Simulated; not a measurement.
# Au_B in BP (F-43m): charge-transition levels and formation energies

Charge states of Au_B in BP (F-43m), set against the band edges. Model: a cell of 54 host atoms with 1 B taken out and 1 Au put in.

Method: place-levels on r2SCAN runs: charge-transition levels and formation energies with image-charge correction and potential alignment at the atomic sites; PAW set soft_1.

In doubt: warnings of the run leave room for a lower electronic state (in some of the runs), so energies may not be the lowest and differences between runs may mislead.

### Step 1. Set-up

The cell holds 54 atoms: 26 B, 27 P and 1 Au. Its edges and angles: a = 9.623 Å, b = 9.623 Å, c = 9.623 Å, α = 60.0°, β = 60.0°, γ = 60.0°. It derives from BP (space group F-43m). Nearest the centre at fractional (0.667, 0.333, 0.667): Au47 at 0.00 Å, P22 at 1.96 Å, P40 at 1.96 Å, P24 at 1.96 Å, P28 at 1.96 Å, B41 at 3.21 Å, B35 at 3.21 Å, B29 at 3.21 Å.

Screening for the image-charge correction: ε∞ = 9.31, ε0 = 9.42, computed on the host (DFPT, PBEsol, on the r2SCAN cell), and a cell off the functional's own equilibrium shifts the ionic part.

The cell's shortest repeat is 9.6 Å.

### Step 2. Charge states

A transition level is the Fermi level at which two charge states cost the same, so each charge needs its own total energy, at its own relaxed structure.

Random displacements of about 0.05 Å break the site symmetry at the start, so that the relaxation can reach a distorted minimum if there is one. Forces are taken on a 2×2×2 shifted mesh. The cell holds 2 electrons more than the neutral one, with a uniform background that keeps it neutral on the whole.

The sampling was tested on the host first: at the k-points planned (1x1x1 shifted 0.25 0.25 0.25) its energy lies 0.152 eV an atom from the dense-mesh value, so the final energies take a denser sampling.

One state's input; the others differ in charge, spin, start and seed, and in occupations where the table says so.

qm2.relax/input.yaml reads:

```yaml
crystal:
  lattice:
    - [0.0, 6.80455623, 6.80455623]
    - [6.80455623, 0.0, 6.80455623]
    - [6.80455623, 6.80455623, 0.0]
  atoms:
    - { symbol: B, position: [0.0, 0.0, 0.0] }
    - { symbol: P, position: [0.25, 0.25, 0.25] }
[... 2 atom lines left out ...]
    - { symbol: B, position: [0.0, 0.0, 0.66666667] }
    - { symbol: P, position: [0.25, 0.25, 0.91666667] }
[... 2 atom lines left out ...]
    - { symbol: B, position: [0.0, 0.33333333, 0.33333333] }
    - { symbol: P, position: [0.25, 0.58333333, 0.58333333] }
    - { symbol: B, position: [0.0, 0.33333333, 0.66666667] }
[... 10 atom lines left out ...]
    - { symbol: P, position: [0.58333333, 0.25, 0.58333333] }
[... 1 atom line left out ...]
    - { symbol: P, position: [0.58333333, 0.25, 0.91666667] }
    - { symbol: B, position: [0.33333333, 0.33333333, 0.0] }
    - { symbol: P, position: [0.58333333, 0.58333333, 0.25] }
[... 1 atom line left out ...]
    - { symbol: P, position: [0.58333333, 0.58333333, 0.58333333] }
    - { symbol: B, position: [0.33333333, 0.33333333, 0.66666667] }
[... 5 atom lines left out ...]
    - { symbol: B, position: [0.33333333, 0.66666667, 0.66666667] }
[... 1 atom line left out ...]
    - { symbol: B, position: [0.66666667, 0.0, 0.0] }
[... 2 atom lines left out ...]
    - { symbol: P, position: [0.91666667, 0.25, 0.58333333] }
    - { symbol: B, position: [0.66666667, 0.0, 0.66666667] }
[... 1 atom line left out ...]
    - { symbol: B, position: [0.66666667, 0.33333333, 0.0] }
[... 1 atom line left out ...]
    - { symbol: B, position: [0.66666667, 0.33333333, 0.33333333] }
[... 1 atom line left out ...]
    - { symbol: Au, position: [0.66666667, 0.33333333, 0.66666667] }
[... 3 atom lines left out ...]
    - { symbol: B, position: [0.66666667, 0.66666667, 0.33333333] }
[... 1 atom line left out ...]
    - { symbol: B, position: [0.66666667, 0.66666667, 0.66666667] }
    - { symbol: P, position: [0.91666667, 0.91666667, 0.91666667] }
  host:
    repeats: [3, 3, 3]
    atoms:
      - { symbol: B, position: [0.0, 0.0, 0.0] }
      - { symbol: P, position: [0.75, 0.75, 0.75] }
total_charge: -2
basis:
  ecutwfc: 500
  xc_grid: 2
hamiltonian:
  xc: r2scan
  pseudopotentials: { kind: paw, paw: { folder: soft_1 } }
kpoints:
  mp_grid: { grid: [2, 2, 2], shift: [0.5, 0.5, 0.5] }
scf:
  occupations: { method: fixed }
  max_iter: 80
output:
  forces: true
  charged_corrections:
    epsilon: 9.31
    static_epsilon: 9.42
    defect_position: [0.666667, 0.333333, 0.666667]
relax:
  f_tol: 0.02
  max_steps: 80
  random_displacement: { amplitude: 0.05, seed: 3417 }
checkpoint:
  write: "../qm2.relax.run"
  compress: false
  write_wavefunctions: true
  write_every: 100000
```

Command:

```console
dft run input.yaml --threads 4 --pin off --max-ram 7536MiB --backend cpu --events-out ev --progress --plain --runs-dir out
```

The run of this state that the levels use, under r2SCAN:

qm2.point/input.yaml reads:

```yaml
crystal:
  checkpoint: "../qm2.relax.run"
  host: checkpoint
total_charge: -2
basis:
  ecutwfc: 500
  xc_grid: 2
hamiltonian:
  xc: r2scan
  pseudopotentials: { kind: paw, paw: { folder: soft_1 } }
kpoints:
  mp_grid: { grid: [2, 2, 2], shift: [0.5, 0.5, 0.5] }
scf:
  occupations: { method: fixed }
  max_iter: 80
output:
  forces: true
  eigenvalues: true
  charged_corrections:
    epsilon: 9.31
    static_epsilon: 9.42
    defect_position: [0.666667, 0.333333, 0.666667]
  eigenstates: { localisation: true }
  populations: true
checkpoint:
  read: "../qm2.relax.run"
  write: "../qm2.point.run"
  compress: false
  write_wavefunctions: false
  write_every: 100000
```

Relaxations under r2SCAN at a 2×2×2 shifted mesh; times on 4 threads of Intel Xeon Platinum 8375C at 2.90GHz (Ice Lake), shared host:

| charge | moment (μB) | occupations | outcome | steps | largest displacement against the far atoms (Å) | time |
| --- | --- | --- | --- | --- | --- | --- |
| −2 | 0 | fixed | converged | 6 | 0.26 | 2.9 min |
| −1 | 1 | fixed | converged | 6 | 0.31 | 7.6 min |
| 0 | 0 | fixed | converged | 8 | 0.35 | 4.7 min |
| 0 | 2 | fixed | converged | 5 | 0.29 | 6.3 min |
| +1 | 1 | fixed | converged | 6 | 0.31 | 6.8 min |
| +1 | 3 | fixed | converged | 5 | 0.31 | 5.5 min |
| −2 | 2 | fixed | converged | 9 | 0.31 | 10 min |

Single points under r2SCAN at a 2×2×2 shifted mesh; times on 4 threads of Intel Xeon Platinum 8375C at 2.90GHz (Ice Lake), shared host:

| charge | moment (μB) | occupations | outcome | time |
| --- | --- | --- | --- | --- |
| −2 | 0 | fixed | converged | 23 s |
| −1 | 1 | fixed | converged | 57 s |
| 0 | 0 | fixed | converged | 26 s |
| 0 | 2 | fixed | converged | 62 s |
| +1 | 1 | fixed | converged | 57 s |
| +1 | 3 | fixed | converged | 53 s |
| −2 | 2 | fixed | converged | 44 s |

Distances (Å) from Au47 to the nearest atoms after relaxation with r2SCAN:

| charge | moment (μB) | 1. | 2. | 3. | 4. | 5. | 6. |
| --- | --- | --- | --- | --- | --- | --- | --- |
| −2 | 0 | P 2.22 | P 2.23 | P 2.23 | P 2.23 | B 3.24 | B 3.24 |
| −2 | 2 | P 2.23 | P 2.24 | P 2.25 | P 2.25 | B 3.21 | B 3.21 |
| −1 | 1 | P 2.22 | P 2.23 | P 2.24 | P 2.24 | B 3.21 | B 3.21 |
| 0 | 0 | P 2.22 | P 2.25 | P 2.26 | P 2.26 | B 3.19 | B 3.19 |
| 0 | 2 | P 2.25 | P 2.25 | P 2.25 | P 2.26 | B 3.23 | B 3.23 |
| +1 | 1 | P 2.26 | P 2.26 | P 2.26 | P 2.27 | B 3.22 | B 3.22 |
| +1 | 3 | P 2.26 | P 2.26 | P 2.26 | P 2.26 | B 3.23 | B 3.23 |

### Step 3. Levels against the band edges, r2SCAN

A charged cell interacts with its images and the background, and its potential has another zero than the host's. place-levels removes the first by a point-charge model, screened by the static dielectric constant since the ions have relaxed around the charge, and the second by comparing potentials at atoms far from the defect.

The host is a run of the defect-free crystal in the same cutoffs, grids and k-points, so that basis and sampling errors cancel in part in the differences. The host is run in a cell of 2 atoms on a matching mesh. Its band edges are searched through the zone by a band path, so the gap is smaller than, or equal to, that on the mesh. Chemical potentials are energies per atom of B (alpha-rhombohedral (B12)) and Au (fcc), run with the same functional and cutoff.

levels.point.yaml reads:

```yaml
host:
  run: host.point.run
states: [qm2.point.run, qm1_M1.point.run, q0.point.run, q0_M2.point.run, qp1_M1.point.run, qp1_M3.point.run, qm2_M2.point.run]
geometry_from:
  qm2.point.run: qm2.relax.run
  qm1_M1.point.run: qm1_M1.relax.run
  q0.point.run: q0.relax.run
  q0_M2.point.run: q0_M2.relax.run
  qp1_M1.point.run: qp1_M1.relax.run
  qp1_M3.point.run: qp1_M3.relax.run
  qm2_M2.point.run: qm2_M2.relax.run
  host.point.run: host.relax.run
chemical_potentials:
  B:
    energy: -156.554104
    dataset: <sha256 of the dataset>
  Au:
    energy: -13165.138693
    dataset: "<sha256 of the dataset>"
epsilon: 9.31
static_epsilon: 9.42
vertical:
  - { from: qm2.point.run, to: qm2.point_neutral.run }
  - { from: qm1_M1.point.run, to: qm1_M1.point_neutral.run }
  - { from: qp1_M1.point.run, to: qp1_M1.point_neutral.run }
  - { from: qp1_M3.point.run, to: qp1_M3.point_neutral.run }
  - { from: qm2_M2.point.run, to: qm2_M2.point_neutral.run }
```

Command:

```console
dft place-levels levels.point.yaml -- --threads 4 --pin off --max-ram 7536MiB
```

Numbers of over 12 decimals in the logs are rounded to 6 here.

Log:

```text
[... repeated set-up lines and file paths are left out, and long positions are rounded to six places ...]
(+1/0) 0.500 eV above the valence edge, 0.907 eV under the conduction edge
(0/-1) 1.119 eV above the valence edge, 0.288 eV under the conduction edge
(-1/-2) 1.421 eV above the valence edge (+1.798 eV without the band-filling correction), in the conduction band
formation energy of charge +1: +4.751 eV with the Fermi level at the valence edge
formation energy of charge 0: +5.252 eV with the Fermi level at the valence edge
formation energy of charge -1: +6.371 eV with the Fermi level at the valence edge
formation energy of charge -2: +7.792 eV with the Fermi level at the valence edge
vertical -2 to 0: no energy, since no alignment is typed
  the change from vertical[0].from (qm2.point.run) to vertical[0].to (qm2.point_neutral.run): by its potential at epsilon 9.31 it stands at 0.629 0.296 0.629, with an rms radius of about 2.6 Å (1.5 1.5 1.5 Å across the planes of the cell's vectors); [...]
vertical -1 to 0: no energy, since no alignment is typed
  the change from vertical[1].from (qm1_M1.point.run) to vertical[1].to (qm1_M1.point_neutral.run): by its potential at epsilon 9.31 it stands at 0.625 0.294 0.628, with an rms radius of about 2.6 Å (1.4 1.6 1.6 Å across the planes of the cell's vectors); [...]
vertical +1 to 0: no energy, since no alignment is typed
  the change from vertical[2].from (qp1_M1.point.run) to vertical[2].to (qp1_M1.point_neutral.run): by its potential at epsilon 9.31 it stands at 0.617 0.284 0.621, with an rms radius of about 1.9 Å (1.1 1.0 1.3 Å across the planes of the cell's vectors); [...]
vertical +1 to 0: no energy, since no alignment is typed
[...]
of states[2] (q0.point.run): its alignment with the host at atomic sites is doubtful: the mean over the far sites moves by +0.0590 eV from their farther parts to their nearer, more than 0.05 eV. [...]
  of states[6] (qm2_M2.point.run): it parts from the run at its places by a charge that spreads by about 2.3 Å along one vector (1.4 Å or more is wide), by its potential at epsilon 9.31, taken for that of held ions (one typed too small widens it), where the [...]
  of vertical[0].from (qm2.point.run): it parts from the run at its places by a charge that spreads by about 1.5 Å along one vector (1.4 Å or more is wide), by its potential at epsilon 9.31, taken for that of held ions (one typed too small widens it), where [...]
  of vertical[0].to (qm2.point_neutral.run): band_overlap_at_count; minimisation_begun; stability_check_not_made; unresolved_pair_at_count
  of vertical[1].from (qm1_M1.point.run): band_overlap_at_count; stability_check_not_made; of the run under geometry_from: band_overlap_at_count; [...]
  of vertical[1].to (qm1_M1.point_neutral.run): band_overlap_at_count
  of vertical[2].from (qp1_M1.point.run): band_overlap_at_count; stability_check_not_made; of the run under geometry_from: band_overlap_at_count
  of vertical[2].to (qp1_M1.point_neutral.run): band_overlap_at_count
  of vertical[3].from (qp1_M3.point.run): its moments are held at its close (magnetization.spin_locking), by a field of 0.210 eV a Bohr magneton, and its energy and levels are of the state that this holds: a run that lets them go can end lower; [...]
  of vertical[3].to (qp1_M3.point_neutral.run): band_overlap_at_count; minimisation_begun; stability_check_not_made; unresolved_pair_at_count
  of vertical[4].from (qm2_M2.point.run): its moments are held at its close (magnetization.spin_locking), by a field of 0.342 eV a Bohr magneton, and its energy and levels are of the state that this holds: a run that lets them go can end lower; [...]
  of vertical[4].to (qm2_M2.point_neutral.run): band_overlap_at_count
```

It took 0.85 s on 4 threads of Intel Xeon Platinum 8375C at 2.90GHz (Ice Lake), shared host.

Levels between the charges placed, in eV above the valence top:

|  | gap (eV) | (+1/0) | (0/−1) | (−1/−2) |
| --- | --- | --- | --- | --- |
| r2SCAN | 1.41 | 0.50 | 1.12 | 1.42 |

Corrections by state:

| charge | moment (μB) | image terms and alignment (eV) | band filling (eV) | ε used | over the lowest of its charge, as the program ranks them, band filling apart (eV) |
| --- | --- | --- | --- | --- | --- |
| +1 | 1.0 | 0.648 | - | 9.42 | 0.000 |
| 0 | 2.0 | 0.000 | - | - | 0.000 |
| −1 | 1.0 | -0.247 | - | 9.42 | 0.000 |
| −2 | 0.0 | -0.072 | -0.377 | 9.42 | 0.000 |
| +1 | 3.0 | 0.663 | - | 9.42 | 0.591 |
| 0 | 0.0 | 0.000 | - | - | 0.026 |
| −2 | 2.0 | -0.167 | - | 9.42 | 0.511 |

The charged structures listed were also run neutral, and place-levels reads from each pair, by the potential or the spins, how wide the charge is by which they differ; that can be the carrier of either run.

| charge | rms radius (Å) | spread where it is widest against the cell (Å) | wide from (Å) | reading |
| --- | --- | --- | --- | --- |
| +1 | 1.9 | 1.25 | 1.36 | narrow |
| −1 | 2.6 | 1.57 | 1.36 | wide |
| −2 | 2.6 | 1.53 | 1.36 | wide |

The neutral runs of these pairs need not share the spin of the lowest neutral state, and very wide values only mean spread over the cell.

From the program's caveats on the states, each cut to its opening words:

- charge +1 (1 μB): its alignment with the host at atomic sites is doubtful: the mean over the far sites moves by -0.0789 eV from their farther parts to their nearer, more than [...]
- charge +1 (1 μB), −1 (1 μB), 0, −2 (2 μB): filled levels lie above empty ones at the fixed electron count
- charge +1 (1 μB), 0 (2 μB), −1 (1 μB), +1 (3 μB), −2 (2 μB): flagged: stability check not made
- charge 0 (2 μB): its alignment with the host at atomic sites is doubtful: the mean over the far sites moves by +0.0594 eV from their farther parts to their nearer, more than [...]
- charge −1 (1 μB): it parts from the run at its places by a charge that spreads by about 1.6 Å along one vector (1.4 Å or more is wide), by its potential at epsilon 9.31, taken [...]
- charge −1 (1 μB): its alignment with the host at atomic sites is doubtful: the mean over the far sites moves by +0.1873 eV from their farther parts to their nearer, more than [...]
- charge −2: it parts from the run at its places by a charge that spreads by about 1.5 Å along one vector (1.4 Å or more is wide), by its potential at epsilon 9.31, taken [...]
- charge −2: a band-filling correction moves a carrier to the host's band edge, which changes its energy by -0.377 eV
- charge −2: its alignment with the host at atomic sites is doubtful: the mean over the far sites moves by +0.2975 eV from their farther parts to their nearer, more than [...]
- charge +1 (3 μB): its alignment with the host at atomic sites is doubtful: the mean over the far sites moves by -0.0600 eV from their farther parts to their nearer, more than [...]
- charge +1 (3 μB): its moments are held at its close (magnetization.spin_locking), by a field of 0.210 eV a Bohr magneton, and its energy and levels are of the state that this [...]
- charge 0: its alignment with the host at atomic sites is doubtful: the mean over the far sites moves by +0.0590 eV from their farther parts to their nearer, more than [...]
- charge −2 (2 μB): it parts from the run at its places by a charge that spreads by about 2.3 Å along one vector (1.4 Å or more is wide), by its potential at epsilon 9.31, taken [...]
- charge −2 (2 μB): its alignment with the host at atomic sites is doubtful: the mean over the far sites moves by +0.1295 eV from their farther parts to their nearer, more than [...]

The host's formation energy from the elements is -0.484 eV per atom; it sets how far the chemical potentials can move.

Limit set by the element alone; other compounds of these elements are not counted. Chemical potentials from the elements' reference states: B 0.00 eV, P -0.97 eV, Au 0.00 eV. Formation energies (B-rich), with the Fermi level at the valence top and at the conduction bottom (gap 1.41 eV):

| charge | at valence top (eV) | at conduction bottom (eV) | correction included (eV) |
| --- | --- | --- | --- |
| +1 | 4.75 | 6.16 | 0.65 |
| 0 | 5.25 | 5.25 | 0.00 |
| −1 | 6.37 | 4.96 | -0.25 |
| −2 | 7.79 | 4.98 | -0.45 |

| Fermi level (eV) | lowest formation energy (eV) |
| --- | --- |
| 0.00 | 4.75 |
| 0.13 | 4.88 |
| 0.26 | 5.01 |
| 0.38 | 5.13 |
| 0.51 | 5.25 |
| 0.64 | 5.25 |
| 0.77 | 5.25 |
| 0.90 | 5.25 |
| 1.02 | 5.25 |
| 1.15 | 5.22 |
| 1.28 | 5.09 |
| 1.41 | 4.96 |

Limit set by the element alone; other compounds of these elements are not counted. Chemical potentials from the elements' reference states: P 0.00 eV, B -0.97 eV, Au 0.00 eV. Formation energies (P-rich), with the Fermi level at the valence top and at the conduction bottom (gap 1.41 eV):

| charge | at valence top (eV) | at conduction bottom (eV) | correction included (eV) |
| --- | --- | --- | --- |
| +1 | 3.78 | 5.19 | 0.65 |
| 0 | 4.28 | 4.28 | 0.00 |
| −1 | 5.40 | 4.00 | -0.25 |
| −2 | 6.82 | 4.01 | -0.45 |

(Fermi level (eV), lowest formation energy (eV)): (0.00, 3.78), (0.13, 3.91), (0.26, 4.04), (0.38, 4.17), (0.51, 4.28), (0.64, 4.28), (0.77, 4.28), (0.90, 4.28), (1.02, 4.28), (1.15, 4.25), (1.28, 4.12), (1.41, 4.00)

### Step 4. Summary of results

```json
{
 "gap of the host": "1.41 eV (r2SCAN)",
 "level (plus 1/0)": "0.50 eV above the valence top",
 "level (0/minus 1)": "1.12 eV above the valence top",
 "level (minus 1/minus 2)": "1.42 eV above the valence top, past the conduction bottom (1.80 eV above the valence top without the band-filling term)",
 "lowest of the charges placed, just above the valence top (0.02 eV)": "+1",
 "lowest of the charges placed, just below the conduction bottom (0.02 eV)": "−1",
 "lowest formation energy at mid-gap of the charges run, B-rich": "5.25 eV",
 "lowest formation energy at mid-gap of the charges run, P-rich": "4.28 eV"
}
```

In words: Of the charges placed (−2, −1, 0 and +1), the lowest changes at 0.50 eV (+1/0) and 1.12 eV (0/−1) above the valence top, in a gap of 1.41 eV. (+1/0) lies nearer to a band edge than the share of the finite-size correction in it (0.65 eV), and that correction holds for a localised charge alone. Charges above +1 were not placed, so these runs say nothing of levels that involve them. States placed: +1 at 1 μB and 3 μB; 0 at 2 μB and 0 μB; −1 at 1 μB; −2 at 0 μB and 2 μB. Other spin states or structures, where not listed, weren't placed. The program finds carriers beyond a band edge of the host and adds a band-filling term at charge −2 (-0.38 eV); steps to such a charge show no bound level, and a defect level inside a band would be read the same way. Au is taken at its element; compounds, which aren't counted here, bound the chemical potentials and would shift these formation energies. The program doubts the alignment of potentials for at least one state, a sign that the cell is small. What this leaves open: r2SCAN makes the gap too small and tends to spread out bound carriers; spin–orbit coupling, which can matter with heavy atoms, is left out.

[Logs are printed without paths, hosts, clocks, repeated set-up lines and the standing remarks that a program may print on its own settings, such as how far it seeks lower states.]

[Hosts, paths, dates, database ids (printed as entryN), source tags and the programs' standing remarks are cut or masked in the printed files.]

[Where a table of states has a column of steps, it counts the stored structures, which are thinned; the runs took as many ionic steps or more.]

[A defect's name tells the site on which it was built; relaxed atoms can leave that site.]

[For some hosts the program warned that the k-mesh of the response run may be too coarse for force constants and the static dielectric constant; such warnings are not shown here.]
